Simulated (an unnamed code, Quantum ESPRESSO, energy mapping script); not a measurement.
# MnSe: energy mapping under LDA+U (3.6 eV), QE, GBRV

How strongly do the moments of MnSe couple under LDA+U (3.6 eV), QE, GBRV? The plan is to run several orders and fit a Heisenberg model.

Calculated with Quantum ESPRESSO 7.5; LDA with U = 3.6 eV on Mn d, ortho-atomic projectors; plane waves, U on orthogonalised atomic orbitals unless named otherwise, collinear spin, no spin–orbit coupling.

The database entry behind the starting cell is an old determination (1938), so it need not match the best structure at ambient conditions.

## (1) Set-up

Symmetry: F-43m, No. 216, cubic system. Conventional cell: a = 5.820 Å, b = 5.820 Å, c = 5.820 Å, α = 90.00°, β = 90.00°, γ = 90.00°. Nearest to Mn lie 4 Se at 2.52 Å. Se has 4 Mn at 2.52 Å nearest. Farther neighbours and most contacts between anions are not listed.

A Hubbard U penalises fractional filling of the shell. It raises the cost of virtual hops to the neighbours, so couplings that rest on such hops usually weaken. These runs use Quantum ESPRESSO.

## (2) Parallel start in cell A (4 atoms)

The parallel order is the zero of energy for this cell and mesh.

The potential files are GBRV's for LDA; pw.x takes the functional from them.

Contents of pw.in:

```
&control
  calculation = 'scf'
  prefix = 'pw'
  outdir = './tmp/'
  pseudo_dir = './pseudo/'
  verbosity = 'low'
/
&system
  ibrav = 0
  nat = 4
  ntyp = 2
  ecutwfc = 45
  ecutrho = 360
  nbnd = 38
  occupations = 'smearing'
  smearing = 'fd'
  degauss = 0.00367493
  nspin = 2
  starting_magnetization(1) = 0.3000
/
&electrons
  conv_thr = 1.0e-08
  electron_maxstep = 120
  mixing_beta = 0.3
  mixing_mode = 'plain'
/
ATOMIC_SPECIES
  Mn 54.9380 Mn.upf
  Se 78.9710 Se.upf
CELL_PARAMETERS angstrom
  0.00000000 -2.91000000 -2.91000000
  -2.91000000 0.00000000 -2.91000000
  2.91000000 2.91000000 -5.82000000
ATOMIC_POSITIONS crystal
  Mn 0.50000000 0.50000000 0.50000000
  Mn 0.00000000 0.00000000 0.00000000
  Se 0.12500000 0.12500000 0.62500000
  Se 0.62500000 0.62500000 0.12500000
K_POINTS automatic
  7 7 7 0 0 0
HUBBARD {ortho-atomic}
U Mn-3d 3.6
```

Command:

```bash
$ OMP_NUM_THREADS=1 mpirun -n 4 pw.x -nk 4 -in pw.in > pw.out
```

What it wrote:

```text
Program PWSCF v.7.5 starts
[...]
unit-cell volume          =     665.1745 (a.u.)^3
     number of atoms/cell      =            4
[...]
number of electrons       =        42.00
     number of Kohn-Sham states=           38
     kinetic-energy cutoff     =      45.0000  Ry
     charge density cutoff     =     360.0000  Ry
     scf convergence threshold =      1.0E-08
[...]
Exchange-correlation= SLA  PZ   NOGX NOGC
[...]
Hubbard projectors: ortho-atomic
     Hubbard parameters of DFT+U (Dudarev formulation) in eV:
[...]
atomic species   magnetization
[...]
6 Sym. Ops. (no inversion) found
[...]
number of k points=    44  Fermi-Dirac smearing, width (Ry)=  0.0037
[...]
Number of occupied Hubbard levels =   10.0000
     Atomic wfc used for Hubbard projectors are orthogonalized
[...]
iteration #  1     ecut=    45.00 Ry     beta= 0.30
[...]
Number of occupied Hubbard levels =    9.9703
     total energy              =    -508.45093014 Ry
     estimated scf accuracy    <       0.98502269 Ry
     total magnetization       =    10.00 Bohr mag/cell
     absolute magnetization    =    10.00 Bohr mag/cell
     iteration #  2     ecut=    45.00 Ry     beta= 0.30
[...]
total energy              =    -508.62623363 Ry
     estimated scf accuracy    <       0.04033155 Ry
     total magnetization       =    10.00 Bohr mag/cell
     absolute magnetization    =    10.00 Bohr mag/cell
     iteration #  3     ecut=    45.00 Ry     beta= 0.30
[...]
total energy              =    -508.63505009 Ry
     estimated scf accuracy    <       0.01858829 Ry
     total magnetization       =    10.00 Bohr mag/cell
     absolute magnetization    =    10.00 Bohr mag/cell
     iteration #  4     ecut=    45.00 Ry     beta= 0.30
[...]
total energy              =    -508.63605650 Ry
     estimated scf accuracy    <       0.00323774 Ry
     total magnetization       =    10.00 Bohr mag/cell
     absolute magnetization    =    10.00 Bohr mag/cell
     iteration #  5     ecut=    45.00 Ry     beta= 0.30
[...]
total energy              =    -508.63606218 Ry
     estimated scf accuracy    <       0.00052635 Ry
     total magnetization       =    10.00 Bohr mag/cell
     absolute magnetization    =    10.00 Bohr mag/cell
     iteration #  6     ecut=    45.00 Ry     beta= 0.30
[...]
total energy              =    -508.63623752 Ry
     estimated scf accuracy    <       0.00003454 Ry
     total magnetization       =    10.00 Bohr mag/cell
     absolute magnetization    =    10.00 Bohr mag/cell
     iteration #  7     ecut=    45.00 Ry     beta= 0.30
[...]
total energy              =    -508.63624152 Ry
     estimated scf accuracy    <       0.00000685 Ry
     total magnetization       =    10.00 Bohr mag/cell
     absolute magnetization    =    10.00 Bohr mag/cell
     iteration #  8     ecut=    45.00 Ry     beta= 0.30
[...]
total energy              =    -508.63624281 Ry
     estimated scf accuracy    <       0.00000058 Ry
     total magnetization       =    10.00 Bohr mag/cell
     absolute magnetization    =    10.00 Bohr mag/cell
     iteration #  9     ecut=    45.00 Ry     beta= 0.30
[...]
total energy              =    -508.63624301 Ry
     estimated scf accuracy    <       0.00000008 Ry
     total magnetization       =    10.00 Bohr mag/cell
     absolute magnetization    =    10.00 Bohr mag/cell
     iteration # 10     ecut=    45.00 Ry     beta= 0.30
[...]
total energy              =    -508.63624305 Ry
     estimated scf accuracy    <       0.00000002 Ry
     total magnetization       =    10.00 Bohr mag/cell
     absolute magnetization    =    10.00 Bohr mag/cell
     iteration # 11     ecut=    45.00 Ry     beta= 0.30
[...]
total energy              =    -508.63624306 Ry
     estimated scf accuracy    <       0.00000001 Ry
     total magnetization       =    10.00 Bohr mag/cell
     absolute magnetization    =    10.00 Bohr mag/cell
     iteration # 12     ecut=    45.00 Ry     beta= 0.30
[...]
Magnetic moment per site  (integrated on atomic sphere of radius R)
     atom   1 (R=0.253)  charge= 13.0786  magn=  4.3854
     atom   2 (R=0.253)  charge= 13.0789  magn=  4.3855
     atom   3 (R=0.253)  charge=  3.8917  magn=  0.0543
     atom   4 (R=0.253)  charge=  3.8920  magn=  0.0543
     End of self-consistent calculation
     =================== HUBBARD OCCUPATIONS ===================
     ------------------------ ATOM    1 ------------------------
     Tr[ns(  1)] (up, down, total) =   4.95953  0.29228  5.25181
     Atomic magnetic moment for atom   1 =   4.66726
     SPIN  1
     eigenvalues:
       0.989  0.989  0.989  0.996  0.996
     eigenvectors (columns):
      -0.000  0.000 -0.000 -0.548 -0.837
      -0.577 -0.258  0.775  0.000 -0.000
[...]
------ SPIN UP ------------
          k = 0.0000 0.0000-0.0000 (  3381 PWs)   bands (ev):
   -74.9992 -74.9992 -44.0876 -44.0857 -44.0857 -44.0855 -44.0853 -44.0853
    -7.0821  -6.5293   0.6207   0.6207   0.6207   0.8000   0.8000   1.2048
     1.4822   1.4822   1.5588   1.5588   1.8761   5.6456   5.6456   6.6731
     6.6731   6.6731   7.3310   9.1484  12.1771  12.1771  12.1771  12.6404
    12.6404  13.6527  16.7801  16.9673  17.4295  17.4295
          k = 0.0505 0.0505-0.0505 (  3396 PWs)   bands (ev):
   -74.9992 -74.9992 -44.0875 -44.0857 -44.0857 -44.0856 -44.0854 -44.0854
    -7.0568  -6.5589   0.6139   0.6329   0.6329   0.7957   0.7957   1.0261
     1.4800   1.4800   1.5472   1.5472   2.1945   5.6926   5.6926   6.1143
     6.6148   6.6148   7.8189   9.1519  12.1262  12.2635  12.2635  12.6696
    12.6696  13.5311  16.5522  16.9073  16.9073  17.1606
          k = 0.1010 0.1010-0.1010 (  3402 PWs)   bands (ev):
   -74.9992 -74.9992 -44.0871 -44.0859 -44.0856 -44.0856 -44.0854 -44.0854
    -6.9849  -6.6406   0.6022   0.6660   0.6660   0.7806   0.7806   0.8023
[...]
12.7362  13.1611  16.2744  16.3765  16.3765  17.0074
          k = 0.1515 0.1515-0.1515 (  3390 PWs)   bands (ev):
[...]
12.7723  12.7723  16.1860  16.1860  16.2878  16.4431
          k =-0.1515 0.0505-0.0505 (  3422 PWs)   bands (ev):
[...]
13.1331  14.0996  15.6257  16.9376  17.1176  17.6628
          k =-0.1010 0.1010-0.1010 (  3419 PWs)   bands (ev):
[...]
13.2450  13.9024  16.3765  16.3766  16.5695  17.0073
          k =-0.0505 0.1515-0.1515 (  3410 PWs)   bands (ev):
[...]
13.2436  13.3891  15.7670  16.3122  16.3621  17.6012
          k = 0.0000 0.2020-0.2020 (  3399 PWs)   bands (ev):
[...]
12.8099  13.5018  15.4075  15.7940  16.6189  17.7781
          k =-0.3030-0.1010 0.1010 (  3399 PWs)   bands (ev):
[...]
12.9236  13.4785  15.0985  15.4216  17.2268  17.4964
          k =-0.2525-0.0505 0.0505 (  3387 PWs)   bands (ev):
[...]
13.1123  13.2592  14.6602  15.8847  17.4552  17.4825
          k =-0.2020-0.0000 0.0000 (  3416 PWs)   bands (ev):
[...]
k =-0.3030 0.1010-0.1010 (  3394 PWs)   bands (ev):
[...]
k =-0.2525 0.1515-0.1515 (  3380 PWs)   bands (ev):
[...]
k =-0.2020 0.2020-0.2020 (  3382 PWs)   bands (ev):
[...]
k =-0.1515 0.2525-0.2525 (  3381 PWs)   bands (ev):
[...]
k =-0.4546-0.0505 0.0505 (  3388 PWs)   bands (ev):
[...]
[... cut ...]
[...]
k =-0.2525 0.1515-0.1515 (  3380 PWs)   bands (ev):
[...]
k =-0.2020 0.2020-0.2020 (  3382 PWs)   bands (ev):
[...]
k =-0.1515 0.2525-0.2525 (  3381 PWs)   bands (ev):
[...]
k =-0.4546-0.0505 0.0505 (  3388 PWs)   bands (ev):
[...]
k =-0.6061-0.0000 0.0000 (  3409 PWs)   bands (ev):
[...]
k =-0.2525-0.0505-0.1515 (  3387 PWs)   bands (ev):
[...]
k =-0.1010 0.1010-0.3030 (  3397 PWs)   bands (ev):
[...]
k =-0.4041-0.2020 0.0000 (  3392 PWs)   bands (ev):
[...]
k =-0.4041 0.0000-0.2020 (  3395 PWs)   bands (ev):
[...]
k =-0.3536 0.0505-0.2525 (  3388 PWs)   bands (ev):
[...]
k =-0.3030 0.1010-0.3030 (  3380 PWs)   bands (ev):
[...]
k =-0.2525 0.1515-0.3536 (  3379 PWs)   bands (ev):
[...]
k =-0.5556-0.1515-0.0505 (  3384 PWs)   bands (ev):
[...]
k =-0.5051-0.1010-0.1010 (  3395 PWs)   bands (ev):
[...]
k =-0.4546-0.0505-0.1515 (  3386 PWs)   bands (ev):
[...]
k = 0.5051-0.3030 0.1010 (  3387 PWs)   bands (ev):
[...]
k = 0.6061-0.2020 0.0000 (  3387 PWs)   bands (ev):
[...]
k = 0.6566-0.1515-0.0505 (  3399 PWs)   bands (ev):
[...]
k = 0.3536-0.4546 0.2525 (  3390 PWs)   bands (ev):
[...]
15.9977  16.8691  17.2258  17.6186  18.6686  19.4271
          k = 0.5556-0.4546 0.0505 (  3390 PWs)   bands (ev):
[...]
15.4698  15.5300  16.8054  17.0890  18.8006  18.8185
          k = 0.6061-0.4041 0.0000 (  3386 PWs)   bands (ev):
[...]
14.9587  15.2388  17.1584  17.6484  18.1033  19.0053
          k = 0.6566-0.3536-0.0505 (  3400 PWs)   bands (ev):
[...]
9.6006   9.7622  11.8401  12.7537  13.0063  13.2170  13.8711  14.3587
    14.7947  14.7964  17.3493  17.6605  18.0686  19.3759
          k = 0.4546-0.5556 0.1515 (  3381 PWs)   bands (ev):
   -70.1502 -70.1502 -39.3859 -39.3859 -39.3846 -39.3844 -39.3841 -39.3840
    -6.1011  -6.0740   2.2371   2.2922   3.1602   3.3285   4.0370   4.0631
     7.8203   7.9115   8.5592   8.6128   8.7578   8.8451   9.3322   9.3446
     9.4472   9.5213  11.6873  11.7556  13.1136  13.2267  14.2490  14.8261
    15.4118  15.4723  16.7637  17.0431  18.9477  19.2321
     the Fermi energy is     7.0099 ev
!    total energy              =    -508.63624306 Ry
     estimated scf accuracy    <          2.9E-09 Ry
     smearing contrib. (-TS)   =      -0.00000105 Ry
     internal energy E=F+TS    =    -508.63624201 Ry
     The total energy is F=E-TS. E is the sum of the following terms:
     one-electron contribution =    -327.05855562 Ry
     hartree contribution      =     173.53289661 Ry
     xc contribution           =    -111.33555098 Ry
     ewald contribution        =    -243.85749284 Ry
     Hubbard energy            =       0.08246082 Ry
     total magnetization       =    10.00 Bohr mag/cell
     absolute magnetization    =    10.00 Bohr mag/cell
     convergence has been achieved in  12 iterations
=------------------------------------------------------------------------------=
   JOB DONE.
=------------------------------------------------------------------------------=
```

The job ended after 58 s (4 MPI ranks of Arm Neoverse V2, shared host; peak memory 0.72 GiB; 3.9 min of CPU time).

Spin moment in the sphere by atom:

| atom | spin moment in the sphere (μB) |
| --- | --- |
| Mn1 | 4.39 |
| Mn2 | 4.39 |
| Se3 | 0.05 |
| Se4 | 0.05 |

The run ends ferromagnetic.

## (3) Compensated +− start in cell A (4 atoms)

This order reverses 6 of the 12 neighbours at 4.12 Å, 6 of the 6 neighbours at 5.82 Å and 12 of the 24 neighbours at 7.13 Å, counted for an average magnetic atom.

pw.in: that of step 2 with these lines changed.

```diff
@@ -10,6 +10,6 @@
   nat = 4
-  ntyp = 2
+  ntyp = 3
   ecutwfc = 45
   ecutrho = 360
-  nbnd = 38
+  nbnd = 33
   occupations = 'smearing'
@@ -19,2 +19,3 @@
   starting_magnetization(1) = 0.3000
+  starting_magnetization(2) = -0.3000
 /
@@ -27,3 +28,4 @@
 ATOMIC_SPECIES
-  Mn 54.9380 Mn.upf
+  Mn1 54.9380 Mn.upf
+  Mn2 54.9380 Mn.upf
   Se 78.9710 Se.upf
@@ -34,4 +36,4 @@
 ATOMIC_POSITIONS crystal
-  Mn 0.50000000 0.50000000 0.50000000
-  Mn 0.00000000 0.00000000 0.00000000
+  Mn1 0.50000000 0.50000000 0.50000000
+  Mn2 0.00000000 0.00000000 0.00000000
   Se 0.12500000 0.12500000 0.62500000
@@ -41,2 +43,3 @@
 HUBBARD {ortho-atomic}
-U Mn-3d 3.6
+U Mn1-3d 3.6
+U Mn2-3d 3.6
```

What it wrote:

```text
[banner, memory and clock lines left out]
Program PWSCF v.7.5 starts
[...]
unit-cell volume          =     665.1745 (a.u.)^3
     number of atoms/cell      =            4
[...]
number of electrons       =        42.00
     number of Kohn-Sham states=           33
     kinetic-energy cutoff     =      45.0000  Ry
     charge density cutoff     =     360.0000  Ry
     scf convergence threshold =      1.0E-08
[...]
Exchange-correlation= SLA  PZ   NOGX NOGC
[...]
Hubbard projectors: ortho-atomic
     Hubbard parameters of DFT+U (Dudarev formulation) in eV:
[...]
atomic species   magnetization
[...]
6 Sym. Ops. (no inversion) found
[...]
number of k points=    44  Fermi-Dirac smearing, width (Ry)=  0.0037
[...]
Number of occupied Hubbard levels =   10.0000
     Atomic wfc used for Hubbard projectors are orthogonalized
[...]
iteration #  1     ecut=    45.00 Ry     beta= 0.30
[...]
Number of occupied Hubbard levels =    9.9919
     total energy              =    -508.45929941 Ry
     estimated scf accuracy    <       0.98687325 Ry
     total magnetization       =    -0.00 Bohr mag/cell
     absolute magnetization    =     9.59 Bohr mag/cell
     iteration #  2     ecut=    45.00 Ry     beta= 0.30
[...]
total energy              =    -508.63569398 Ry
     estimated scf accuracy    <       0.04021202 Ry
     total magnetization       =    -0.00 Bohr mag/cell
     absolute magnetization    =     9.58 Bohr mag/cell
     iteration #  3     ecut=    45.00 Ry     beta= 0.30
[...]
total energy              =    -508.64553497 Ry
     estimated scf accuracy    <       0.01984513 Ry
     total magnetization       =     0.00 Bohr mag/cell
     absolute magnetization    =     9.57 Bohr mag/cell
[...]
total energy              =    -508.64759609 Ry
[...]
iteration # 12     ecut=    45.00 Ry     beta= 0.30
[...]
total energy              =    -508.64759609 Ry
     estimated scf accuracy    <       0.00000001 Ry
     total magnetization       =    -0.00 Bohr mag/cell
     absolute magnetization    =     9.60 Bohr mag/cell
     iteration # 13     ecut=    45.00 Ry     beta= 0.30
[...]
Magnetic moment per site  (integrated on atomic sphere of radius R)
     atom   1 (R=0.253)  charge= 13.0869  magn=  4.3157
     atom   2 (R=0.253)  charge= 13.0872  magn= -4.3158
     atom   3 (R=0.253)  charge=  3.8847  magn=  0.0251
[...]
13.3769
          k = 0.0505 0.0505-0.0505 (  3396 PWs)   bands (ev):
[...]
13.4220
          k = 0.1010 0.1010-0.1010 (  3402 PWs)   bands (ev):
[...]
13.5480
          k = 0.1515 0.1515-0.1515 (  3390 PWs)   bands (ev):
[...]
k =-0.1515 0.0505-0.0505 (  3422 PWs)   bands (ev):
[...]
k =-0.1010 0.1010-0.1010 (  3419 PWs)   bands (ev):
[...]
k =-0.0505 0.1515-0.1515 (  3410 PWs)   bands (ev):
[...]
k = 0.0000 0.2020-0.2020 (  3399 PWs)   bands (ev):
[...]
k =-0.3030-0.1010 0.1010 (  3399 PWs)   bands (ev):
[...]
k =-0.2525-0.0505 0.0505 (  3387 PWs)   bands (ev):
[...]
k =-0.2020-0.0000 0.0000 (  3416 PWs)   bands (ev):
[...]
[... cut ...]
[...]
k =-0.6061-0.0000 0.0000 (  3409 PWs)   bands (ev):
[...]
k =-0.2525-0.0505-0.1515 (  3387 PWs)   bands (ev):
[...]
k =-0.4041-0.2020 0.0000 (  3392 PWs)   bands (ev):
[...]
k =-0.3030 0.1010-0.3030 (  3380 PWs)   bands (ev):
[...]
k =-0.2525 0.1515-0.3536 (  3379 PWs)   bands (ev):
[...]
k =-0.5556-0.1515-0.0505 (  3384 PWs)   bands (ev):
[...]
k =-0.5051-0.1010-0.1010 (  3395 PWs)   bands (ev):
[...]
k =-0.4546-0.0505-0.1515 (  3386 PWs)   bands (ev):
[...]
k = 0.5051-0.3030 0.1010 (  3387 PWs)   bands (ev):
[...]
k = 0.6061-0.2020 0.0000 (  3387 PWs)   bands (ev):
[...]
k = 0.6566-0.1515-0.0505 (  3399 PWs)   bands (ev):
[...]
k = 0.3536-0.4546 0.2525 (  3390 PWs)   bands (ev):
[...]
k = 0.5556-0.4546 0.0505 (  3390 PWs)   bands (ev):
[...]
k = 0.6061-0.4041 0.0000 (  3386 PWs)   bands (ev):
[...]
k = 0.6566-0.3536-0.0505 (  3400 PWs)   bands (ev):
[...]
14.3544
          k = 0.4546-0.5556 0.1515 (  3381 PWs)   bands (ev):
[...]
2.3653   3.3280   3.8835   4.3102   4.5697   8.0400   8.4672   8.7724
     9.0743   9.3338  10.9760  11.2096  12.2480  12.9221  13.7040  14.3085
    15.0003
     the Fermi energy is     6.9136 ev
!    total energy              =    -508.64759610 Ry
     estimated scf accuracy    <          5.9E-10 Ry
     smearing contrib. (-TS)   =      -0.00000000 Ry
     internal energy E=F+TS    =    -508.64759610 Ry
     The total energy is F=E-TS. E is the sum of the following terms:
     one-electron contribution =    -327.20556053 Ry
     hartree contribution      =     173.63123906 Ry
     xc contribution           =    -111.31054375 Ry
     ewald contribution        =    -243.85749284 Ry
     Hubbard energy            =       0.09476196 Ry
     total magnetization       =    -0.00 Bohr mag/cell
     absolute magnetization    =     9.60 Bohr mag/cell
     convergence has been achieved in  13 iterations
```

Elapsed: 59 s, on 4 MPI ranks; peak memory 0.8 GiB.

Spin moment in the sphere by atom:

| atom | spin moment in the sphere (μB) |
| --- | --- |
| Mn1 | 4.32 |
| Mn2 | -4.32 |
| Se3 | 0.03 |
| Se4 | -0.03 |

The run ends antiferromagnetic, 77.24 meV a magnetic atom below the parallel order of its cell.

## (4) Order 3: parallel, cell B of 4 atoms

The parallel order again, as the reference for this cell.

This run holds the same structure in another cell (c 7.128 → 5.820 Å, α 73.2 → 90.0°, β 73.2 → 90.0°, γ 60.0 → 90.0°).

Contents of pw.in:

```
&control
  calculation = 'scf'
  prefix = 'pw'
  outdir = './tmp/'
  pseudo_dir = './pseudo/'
  verbosity = 'low'
/
&system
  ibrav = 0
  nat = 4
  ntyp = 2
  ecutwfc = 45
  ecutrho = 360
  nbnd = 38
  occupations = 'smearing'
  smearing = 'fd'
  degauss = 0.00367493
  nspin = 2
  starting_magnetization(1) = 0.3000
/
&electrons
  conv_thr = 1.0e-08
  electron_maxstep = 120
  mixing_beta = 0.3
  mixing_mode = 'plain'
/
ATOMIC_SPECIES
  Mn 54.9380 Mn.upf
  Se 78.9710 Se.upf
CELL_PARAMETERS angstrom
  0.00000000 -2.91000000 -2.91000000
  0.00000000 2.91000000 -2.91000000
  5.82000000 0.00000000 0.00000000
ATOMIC_POSITIONS crystal
  Mn 0.50000000 0.50000000 0.50000000
  Mn 0.00000000 0.00000000 0.00000000
  Se 0.00000000 0.50000000 0.75000000
  Se 0.50000000 0.00000000 0.25000000
K_POINTS automatic
  6 6 4 0 0 0
HUBBARD {ortho-atomic}
U Mn-3d 3.6
```

What it wrote:

```text
[banner, memory and clock lines left out]
Program PWSCF v.7.5 starts
[...]
unit-cell volume          =     665.1745 (a.u.)^3
     number of atoms/cell      =            4
[...]
number of electrons       =        42.00
     number of Kohn-Sham states=           38
     kinetic-energy cutoff     =      45.0000  Ry
     charge density cutoff     =     360.0000  Ry
[...]
The total energy is F=E-TS. E is the sum of the following terms:
     one-electron contribution =    -327.05913962 Ry
     hartree contribution      =     173.53380221 Ry
     xc contribution           =    -111.33577082 Ry
     ewald contribution        =    -243.85749284 Ry
     Hubbard energy            =       0.08245360 Ry
     total magnetization       =    10.00 Bohr mag/cell
     absolute magnetization    =    10.00 Bohr mag/cell
     convergence has been achieved in  11 iterations
[key lines of the parts left out:]
!    total energy              =    -508.63614927 Ry
the Fermi energy is     7.0088 ev
```

Run time: 36 s. Hardware: 4 MPI ranks; peak memory 0.74 GiB.

The run ends ferromagnetic. For each magnetic atom its energy differs from the parallel run of the first cell by 0.64 meV, an error that one common reference would have brought in.

(Part 1 of 2 ends here.)

[Logs and program files are shortened in this print: banners, set-up blocks, solver, clock and traceback lines can be left out without a mark of their own.]

[Logs are printed without paths, hosts, clocks, repeated set-up lines and the standing remarks that a program may print on its own settings, such as how far it seeks lower states.]

[Hosts, paths, dates, database ids (printed as entryN), source tags and the programs' standing remarks are cut or masked in the printed files.]

[Where a cell is said to come from a database of computed structures, the database is the Materials Project.]
